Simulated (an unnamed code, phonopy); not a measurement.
# Mo: free energy at 300 K against volume, fitted and tested on a withheld row

System: Mo, 1 Mo in the cell, space group Im-3m. From the study “Grüneisen parameters and expansion of Mo (Im-3m)”.

Method: DFT LDA, scalar-relativistic, plane waves, PAW; PAW set soft_1 (unnamed code). Settings shared by all rows: cutoff 420 eV. The q-mesh is coarse, and the expansion can converge slowly with it.

Computed values, one withheld:

| volume (Å³/atom) | free energy at 300 K (meV/atom) |
| --- | --- |
| 14.617 | 18.26 |
| 14.843 | ? |
| 15.069 | 1.21 |
| 15.295 | 2.15 |
| 15.521 | 8.77 |
| 15.823 | 25.73 |

**Question.** Choose a law, fit it, and give the withheld free energy at 300 K (volume = 14.843 Å³/atom).

**Law.** Energy against volume follows the Birch–Murnaghan form, which is a polynomial in the Eulerian strain: second order (which fixes B′ at 4), a parabola in t = (V/15.295)^(−2/3) − 1. In symbols, E = c0 + c1 t + c2 t², with free energy at 300 K in meV/atom.

**Fit.** Least squares on 5 rows gives c0 = 2.1463, c1 = -388.689 and c2 = 29768.9.

| volume (Å³/atom) | t | computed | fit | computed − fit |
| --- | --- | --- | --- | --- |
| 14.617 | 0.030689 | 18.26 | 18.254 | 0.006 |
| 15.069 | 0.0099736 | 1.21 | 1.231 | -0.021 |
| 15.295 | 0 | 2.15 | 2.146 | 0.004 |
| 15.521 | -0.009731 | 8.77 | 8.748 | 0.022 |
| 15.823 | -0.022372 | 25.73 | 25.741 | -0.011 |

The slope vanishes at t = 0.006528, so the minimum lies at V = 15.295 × (1 + t)^(−3/2) = 15.15 Å³/atom. There B = V d²E/dV² = (4/9)(1 + t)² (d²E/dt²) / V = 284 GPa.

**Prediction.** At volume = 14.843 Å³/atom, t = 0.0202, so the law predicts 6.441 meV/atom. The computed value is 6.42 meV/atom, 0.021 below the prediction. The row lies between fitted rows, so this is an interpolation. The miss is 1.4 times the rms residual of the fit, 0.015.

Wall times in the study that this comes from, which may hold more runs than are used here (unnamed code, LDA, Mo, 1 atom, cutoff 420 eV), all on 8 threads of Arm Neoverse V1, shared host:

| run | k-mesh | q-mesh | runs | wall time |
| --- | --- | --- | --- | --- |
| SCF | 8×8×8 | – | 1 | 0.84 s |
| cell relaxation | 8×8×8 | – | 1 | 0.81 s |
| cell relaxation | 18×18×18 | – | 1 | 1.7 s |
| cell relaxation | 20×20×20 | – | 1 | 2 s |
| DFPT phonons | 20×20×20 | 4×4×4 | 6 | 71 to 75 s each |
| SCF | 20×20×20 | – | 5 | 0.59 to 1.1 s each |

[Hosts, paths, dates, database ids (printed as entryN), source tags and the programs' standing remarks are cut or masked in the printed files.]

[A step with changed settings may run another functional than the one named; its input shows which.]
